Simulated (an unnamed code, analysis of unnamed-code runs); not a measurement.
# The substitutional impurity N_O in Al2O3 (R-3c) at charge +1, part 2 of 2

How does the lattice of Al2O3 (R-3c) respond to N_O at charge +1, and which states lie at the filling edge? The model is a cell of 80 host atoms with 1 O taken out and 1 N put in.

unnamed code; plane-wave PAW DFT, PBE; relaxation and single points of a defect supercell at fixed charge in a uniform background.

So far: The starting structure; Geometry, PBE.

### Step 2. Geometry, PBE (continued)

Level of this step: plane-wave PAW DFT, PBE; relaxation of all atoms of a defect supercell at fixed charge in a uniform background; PAW set soft_1 (unnamed code).

Step by step (22 of 28):

```csv
step,energy less that of the first step (eV),largest force component (eV/Å)
1,0.0000,1.7981
2,-1.1847,1.0994
4,-2.0633,0.1200
5,-2.0728,0.0877
6,-2.0804,0.2571
7,-2.0843,0.0721
9,-2.0856,0.0137
10,-2.0857,0.0049
11,-2.0857,0.0031
13,-2.0858,0.0132
14,-2.0690,0.2707
15,-2.0860,0.0264
16,-2.0913,0.1126
18,-2.1080,0.2047
19,-2.1294,0.2990
20,-2.1772,0.4333
22,-2.3605,0.2918
23,-2.1894,1.6112
24,-2.3674,0.3367
25,-2.3863,0.1020
27,-2.3878,0.0078
28,-2.3878,0.0078
```

Relaxation steps 14, 23 were tried and not accepted.

The atoms that moved most (Å, from the sites as typed, ahead of the random displacement, the mean shift of all atoms taken out):

```csv
atom,dx,dy,dz,length
O45,-0.472,0.122,0.576,0.755
N49,0.181,0.146,-0.286,0.368
Al53,-0.132,-0.209,0.016,0.248
Al61,0.131,-0.002,-0.099,0.164
O47,-0.102,0.048,-0.075,0.136
Al54,0.110,-0.024,0.007,0.113
Al44,-0.094,0.057,0.016,0.112
O78,-0.102,0.044,0.003,0.111
```

The largest force component ends at 0.0078 eV/Å, within the tolerance of 0.01 eV/Å. The energy fell by 2.39 eV, counted from the randomly displaced start.

Neighbours of N49 at the end:

```csv
atom,distance (Å)
O45,1.672
Al41,1.923
Al53,1.978
Al2,1.984
Al54,2.279
O80,2.576
O18,2.634
O47,2.655
```

### Step 3. Single point on the relaxed structure

This run also reports how far each state near the gap is spread.

Contents of qp1.point/input.yaml:

```yaml
crystal:
  checkpoint: "../qp1.relax_smeared.run"
  host: checkpoint
total_charge: 1
basis:
  ecutwfc: 420
  xc_grid: 2
hamiltonian:
  xc: pbe
  pseudopotentials: { kind: paw, paw: { folder: soft_1 } }
kpoints:
  mp_grid: { grid: [1, 1, 1] }
scf:
  occupations: { method: fermi_dirac, width: 0.01 }
  max_iter: 100
output:
  forces: true
  eigenvalues: true
  charged_corrections:
    epsilon: [3.29, 3.29, 3.26]
    static_epsilon: [9.66, 9.66, 11.75]
    defect_position: [0.625, 0.278075, 0.471925]
  eigenstates: { localisation: true }
  populations: true
  band_densities: [{ bands: [v1, v1] }, { bands: [c1, c1] }]
  write_density: true
  write_potential: true
  volumetric_format: npy
checkpoint:
  read: "../qp1.relax_smeared.run"
  write: "../qp1.point.run"
  compress: false
  write_wavefunctions: false
  write_every: 100000
```

On the command line:

```bash
dft run input.yaml --threads 4 --pin off --max-ram 11304MiB --backend cpu --events-out ev --progress --plain --runs-dir out
```

Numbers of over 12 decimals in the logs are rounded to 6 here.

What it wrote:

```text
[...]
crystal.checkpoint: the structure is that of <dir>, a `relax` run, at its step 28: its result, under pbe at a charge of 1 e; 80 atoms read, 0 with a starting moment; crystal.structure_sha256 for this input is
[...]
Crystal: 80 atoms, lattice volume = 700.532 Å³
Basis set: ecut = 420 eV, 13721 PW (Γ), exchange–correlation on 144×144×144 points (8 copies of the dense FFT grid, shifted against one another)
Bands: 271, of which v1, the nominal top of the filled ones, is band 191 counted from 1 (190 counted from 0)
Symmetry: 1 space group operations
[...]
k-points: 1
[...]
SCF iter   1: F=—  HF=-44378.248376 eV  |F-HF|=—  |Δ(HF+E_count)|=         —  Δρ=6.04e-9  dr2=1.98e-13  ethr=1.00e-12  ⟨swp⟩=3.0  Hψ=637  notcnv=0
[...]
SCF iter   6: F=-44378.248376 eV  HF=-44378.248376 eV  |F-HF|=7.28e-12  |Δ(HF+E_count)|=  7.28e-12  Δρ=8.65e-12  dr2=8.43e-19  ethr=1.00e-12  ⟨swp⟩=1.0  Hψ=471  notcnv=0
SCF 1 converged in 6 iterations: F = -44378.248376 eV  dr2 = 8.43e-19
[...]
SCF converged after 6 iterations
Free energy (F): -44378.248376 eV
[...]
Internal energy: -44378.248376 eV  (E = F + TS)
E sigma→0 (E₀):  -44378.248376 eV
Fermi energy:    9.358302 eV
[...]
--- Forces (eV/Å), atoms counted from 1 ---
  atom   1  Al     0.00118058    -0.00071263     0.00211326
  atom   2  Al     0.00780673    -0.00139814    -0.00150728
  [... 13 atoms left out ...]
  atom  16  O      0.00031803    -0.00173209    -0.00024111
  [... 24 atoms left out ...]
  atom  41  Al    -0.00191100    -0.00290098    -0.00377784
  [... 3 atoms left out ...]
  atom  45  O     -0.00363206     0.00606483    -0.00122750
  [... 3 atoms left out ...]
  atom  49  N     -0.00366182     0.00063165     0.00504123
  [... 3 atoms left out ...]
  atom  53  Al    -0.00446281    -0.00173128     0.00021634
  atom  54  Al     0.00292225    -0.00047318     0.00383107
  [... 2 atoms left out ...]
  atom  57  O     -0.00136058     0.00088921    -0.00084424
  atom  58  O     -0.00016232    -0.00007152     0.00135678
  [... 21 atoms left out ...]
  atom  80  O     -0.00243424    -0.00090202     0.00095781
  max |Σ_I F_I| component: 1.22e-8 eV/Å
[...]
F Makov-Payne    = n/a  (the rows are of the electrons' constant alone; dft place-levels tells what screens the charge)
[...]
--- Band table (eV) ---
[...]
--- Löwdin populations: 80 sites ---
  site symbol       q [e]
     0     Al      1.7105
     1     Al      1.7542
  [... 13 atoms left out ...]
    15      O      6.7885
  [... 24 atoms left out ...]
    40     Al      1.7586
  [... 3 atoms left out ...]
    44      O      6.4859
  [... 3 atoms left out ...]
    48      N      5.5630
  [... 3 atoms left out ...]
    52     Al      1.7095
    53     Al      1.7200
  [... 2 atoms left out ...]
    56      O      6.7796
    57      O      6.7849
  [... 21 atoms left out ...]
    79      O      6.7918
  spilling = 0.007496 (of n_electrons = 382.000000)
--- Band densities, each state counted as filled ---
  window                                       electrons  max residual (eV)  cut levels
  bands: [v1, v1]                               2.000000            1.5e-10           0
  bands: [c1, c1]                               2.000000            2.7e-10           0
```

It took 9.6 s on 4 threads of Arm Neoverse V1, shared host; peak memory 0.91 GiB; 32 s of CPU time.

The column dr2 measures how far the density is from self-consistency, as an energy; F and HF (Harris–Foulkes) agree once it is small.

From eigenstates.tsv, first k-point; energies on the run's zero. The participation number counts the atoms that a state is spread over, of 80; bands count from 0.

```csv
spin,band,energy (eV),occupation,participation,largest share on,share
both,185,7.163,2.00,22.2,O37,0.13
both,186,7.226,2.00,33.2,O35,0.08
both,187,7.247,2.00,38.0,O19,0.08
both,188,7.317,2.00,46.8,O18,0.04
both,189,7.482,2.00,16.2,N49,0.18
both,190,7.796,2.00,4.8,N49,0.43
both,191,10.921,0.00,3.3,N49,0.46
both,192,13.150,0.00,73.4,O45,0.03
both,193,15.144,0.00,12.5,Al61,0.21
both,194,15.656,0.00,70.2,Al62,0.03
both,195,15.870,0.00,68.0,Al61,0.03
```

Under PBE at the zone centre alone, the highest filled state is spread over 5 of 80 atoms, and the lowest empty one, 3.13 eV above it, is spread over 3 of 80 atoms.

Valence electrons by atom (Löwdin), nearest atoms first, with the excess over far atoms of the same element, which can also hold differences between inequivalent host sites (the log counts sites from 0):

```csv
atom,distance from the centre (Å),electrons,excess
N49,0.37,5.563,-
Al2,1.95,1.754,0.040
Al41,1.95,1.759,0.044
O45,2.02,6.486,-0.298
Al54,2.05,1.720,0.006
Al53,2.08,1.710,-0.005
O16,2.60,6.788,0.004
O80,2.62,6.792,0.008
```

Smooth density of the highest filled band in the ac plane at fractional y = 0.278, through the centre, with atoms of Al and O and N within 0.45 Å of it.

Values in units of 1e-1 Å⁻³, 13 rows by 16 columns, each cell a mean:
```
0.0 0.0 0.0 0.0 0.0 0.0 0.0 0.0 0.0 0.1 0.2 0.0 0.0 0.0 0.0 0.0
0.0 0.0 0.0 0.0 0.0 0.0 0.0 0.0 0.0 0.0 0.0 0.0 0.0 0.0 0.0 0.0
0.0 0.0 0.0 0.0 0.0 0.0 0.0 0.0 0.0 0.0 0.0 0.0 0.0 0.0 0.0 0.0
0.0 0.0 0.0 0.0 0.0 0.0 0.0 0.0 0.0 0.0 0.0 0.0 0.0 0.0 0.0 0.0
0.0 0.0 0.0 0.0 0.0 0.0 0.0 0.0 0.0 0.0 0.0 0.0 0.0 0.0 0.0 0.0
0.0 0.0 0.0 0.0 0.0 0.0 0.0 0.0 0.1 0.3 0.2 0.0 0.0 0.0 0.0 0.0
0.0 0.1 0.1 0.0 0.0 0.0 0.0 0.0 0.1 0.7 1.3 0.3 0.0 0.2 0.0 0.0
0.0 0.0 0.0 0.0 0.0 0.0 0.0 0.0 0.2 3.2 6.1 0.5 0.0 0.0 0.0 0.0
0.0 0.0 0.0 0.0 0.0 0.0 0.0 0.0 0.0 0.2 1.2 0.7 0.0 0.0 0.0 0.0
0.0 0.0 0.0 0.0 0.0 0.0 0.0 0.0 0.0 0.1 0.0 0.0 0.0 0.0 0.0 0.0
0.0 0.0 0.0 0.0 0.0 0.0 0.0 0.0 0.0 0.0 0.0 0.0 0.0 0.0 0.0 0.0
0.0 0.0 0.0 0.0 0.0 0.0 0.0 0.0 0.0 0.0 0.0 0.0 0.0 0.0 0.0 0.0
0.0 0.0 0.0 0.0 0.0 0.0 0.0 0.0 0.0 0.1 0.1 0.0 0.0 0.1 0.0 0.0
```
Columns run along a (10.4 Å), rows up along c (10.4 Å). Atoms in or near the plane, at fractional coordinates: Al at (0.32, 0.32), O at (0.38, 0.03), O at (0.12, 0.47), Al at (0.32, 0.82), O at (0.36, 0.53), O at (0.13, 0.97), Al at (0.83, 0.31), O at (0.87, 0.03), N at (0.64, 0.44), Al at (0.82, 0.82), O at (0.62, 0.97).

Smooth density of the lowest empty band in the ac plane at fractional y = 0.278, through the centre, with atoms of Al and O and N within 0.45 Å of it.

Ten steps, logarithmic in the rise over the least value, from '_' (0.00 × 1e-1 Å⁻³) to '@' (7.42 × 1e-1 Å⁻³), each cell a mean:
```
__________________________________________________________
__________________________________________________________
__________________________________________________________
__________________________________________________________
__________________________________________________________
__________________________________________________________
__________________________________________________________
__________________________________________________________
____________________________..::::::..____________________
____________________________..----==--::..________________
____________________________..--++++++==--..______________
______________________________..++####**==::____..________
______________________________..==##@@%%++--..____________
______________________________::==##%%##==::..____________
________________________________--**%%%%**::______________
__________________________________::++****==::____________
______________________________________::----::..__________
____________________________________________..____________
__________________________________________________________
__________________________________________________________
__________________________________________________________
__________________________________________________________
__________________________________________________________
__________________________________________________________
```
Columns run along a (10.4 Å), rows up along c (10.4 Å). Atoms in or near the plane, at fractional coordinates: Al at (0.32, 0.32), O at (0.38, 0.03), O at (0.12, 0.47), Al at (0.32, 0.82), O at (0.36, 0.53), O at (0.13, 0.97), Al at (0.83, 0.31), O at (0.87, 0.03), N at (0.64, 0.44), Al at (0.82, 0.82), O at (0.62, 0.97).

Valence density in the ac plane at fractional y = 0.278, through the centre, with atoms of Al and O and N within 0.45 Å of it. It is the smooth field of the valence electrons, not physical close to the nuclei.

Ten steps, logarithmic in the rise over the least value, from '_' (0.0 e/Å³) to '@' (7.6 e/Å³), each cell a mean:
```
::++##@@@@##==::--++####**==::--**@@@@%%**--::==**##**++--
::--++##%%%%++--::--==++==--::::==**%%%%**==::::==++++==--
....::==++**++--::..::----::::....--++**++==--....::--::::
::::....::::--::..____..::::::::::....::----::..__..::::::
--==--::______..........::::--====::..____..........::::--
==++++--::________..::::::::--++++++--..______..::::::::--
--==++==--..________..::::::::==++++==::________..::::::::
..::------::..________........::--====--..________........
....::::::::::::::....________....::--::::..::......__....
::------::::::--====--::................::::--====--......
--++**++==::::==**##**++::..::::----::....::==******==::::
--**%%%%##==::--++##%%##==::::==++++++--::::--++####**==::
--++%%@@@@##==::--++####++--::==**####**==::::==**##**++--
::--++##%%##++--::--==++==--::--++##%%%%**==::::--==++==--
....::==++++++--::..::--::::....--++**##**++--::..::----::
::::....::::--::..__....::::::::::::--==++==--::__....::::
====--::..____..........::::------::..::::::::........::--
==++++==::________..::::::::--====--::..______....::::::--
--==++++--..________..::::::::--====--::________..::::::::
::::--==--::..________........::------::..________........
....::::::::::::::....____......::::::::::::::::....__....
::::--::::..::--====--::......::----::..::--======--......
--++**++==::::--++****++--::::==++**++--::--==**##**==::::
--**%%%%##==::::==##%%##++--::==##%%%%**--::==**%%%%**==::
```
Columns run along a (10.4 Å), rows up along c (10.4 Å). Atoms in or near the plane, at fractional coordinates: Al at (0.32, 0.32), O at (0.38, 0.03), O at (0.12, 0.47), Al at (0.32, 0.82), O at (0.36, 0.53), O at (0.13, 0.97), Al at (0.83, 0.31), O at (0.87, 0.03), N at (0.64, 0.44), Al at (0.82, 0.82), O at (0.62, 0.97).

From the caveats of place-levels on the PBE run of this state at the zone centre alone, each cut to its opening words:

- charge +1: its only k-point is the zone centre, where a defect's energies can be off by tenths of an eV or more
- charge +1: its alignment with the host at atomic sites is doubtful: the mean over the far sites moves by +0.0536 eV from their farther parts to their nearer, more than [...]
- charge +1: its displacements don't fall off away from the defect: farther atoms stand 0.036 Å off the host's places

### Step 4. Summary of results

```
charge                                                                 : +1
total moment                                                           : none, the run has no spin polarisation
energy over the lowest state of this charge, uncorrected               : 0.04 eV
energy gained in the first finished relaxation of this state as set up : 2.39 eV, from the randomly displaced start
largest displacement from the ideal sites                              : 0.75 Å
neighbours of N49                                                      : O 1.67, Al 1.92, Al 1.98, Al 1.98, Al 2.28, O 2.58, O 2.63 Å
correction by place-levels, image charge and alignment (PBE)           : 0.17 eV
move of N49 off its site                                               : 0.37 Å
highest filled state at the first k-point                              : spread over 5 of 80 atoms
lowest empty state at the first k-point                                : 3.13 eV above it, spread over 3 of 80 atoms
```

What this shows: At charge +1 the cell relaxes by 2.39 eV from its start (a figure that depends in part on that start) in its first finished relaxation; after the last one (PBE) atoms stand up to 0.75 Å from the ideal sites; at the first k-point the highest filled state is spread over 5 of 80 atoms and the lowest empty one lies 3.13 eV above it. place-levels (PBE) holds charge +1 at 2 μB (lowest) and 0 μB (0.01 eV over the lowest), and puts (+1/0) at 0.40 eV above the valence top, with a gap of 5.85 eV. Another run of this charge, with another spin or start, lies 0.04 eV lower under PBE at the zone centre alone, a margin that sampling or further relaxation can turn. The energy fell by 2.388 eV from the randomly displaced start; against the sites as typed, O45 ends farthest off, by 0.75 Å, once the mean shift is taken out. What this leaves open: sampling at the zone centre alone can move energies of charged and open-shell states by tenths of an eV or more in cells of this size; PBE makes the gap too small and tends to spread out bound carriers.

[Logs are printed without paths, hosts, clocks, repeated set-up lines and the standing remarks that a program may print on its own settings, such as how far it seeks lower states.]

[Hosts, paths, dates, database ids (printed as entryN), source tags and the programs' standing remarks are cut or masked in the printed files.]

[A defect's name tells the site on which it was built; relaxed atoms can leave that site.]

[For some hosts the program warned that the k-mesh of the response run may be too coarse for force constants and the static dielectric constant; such warnings are not shown here.]
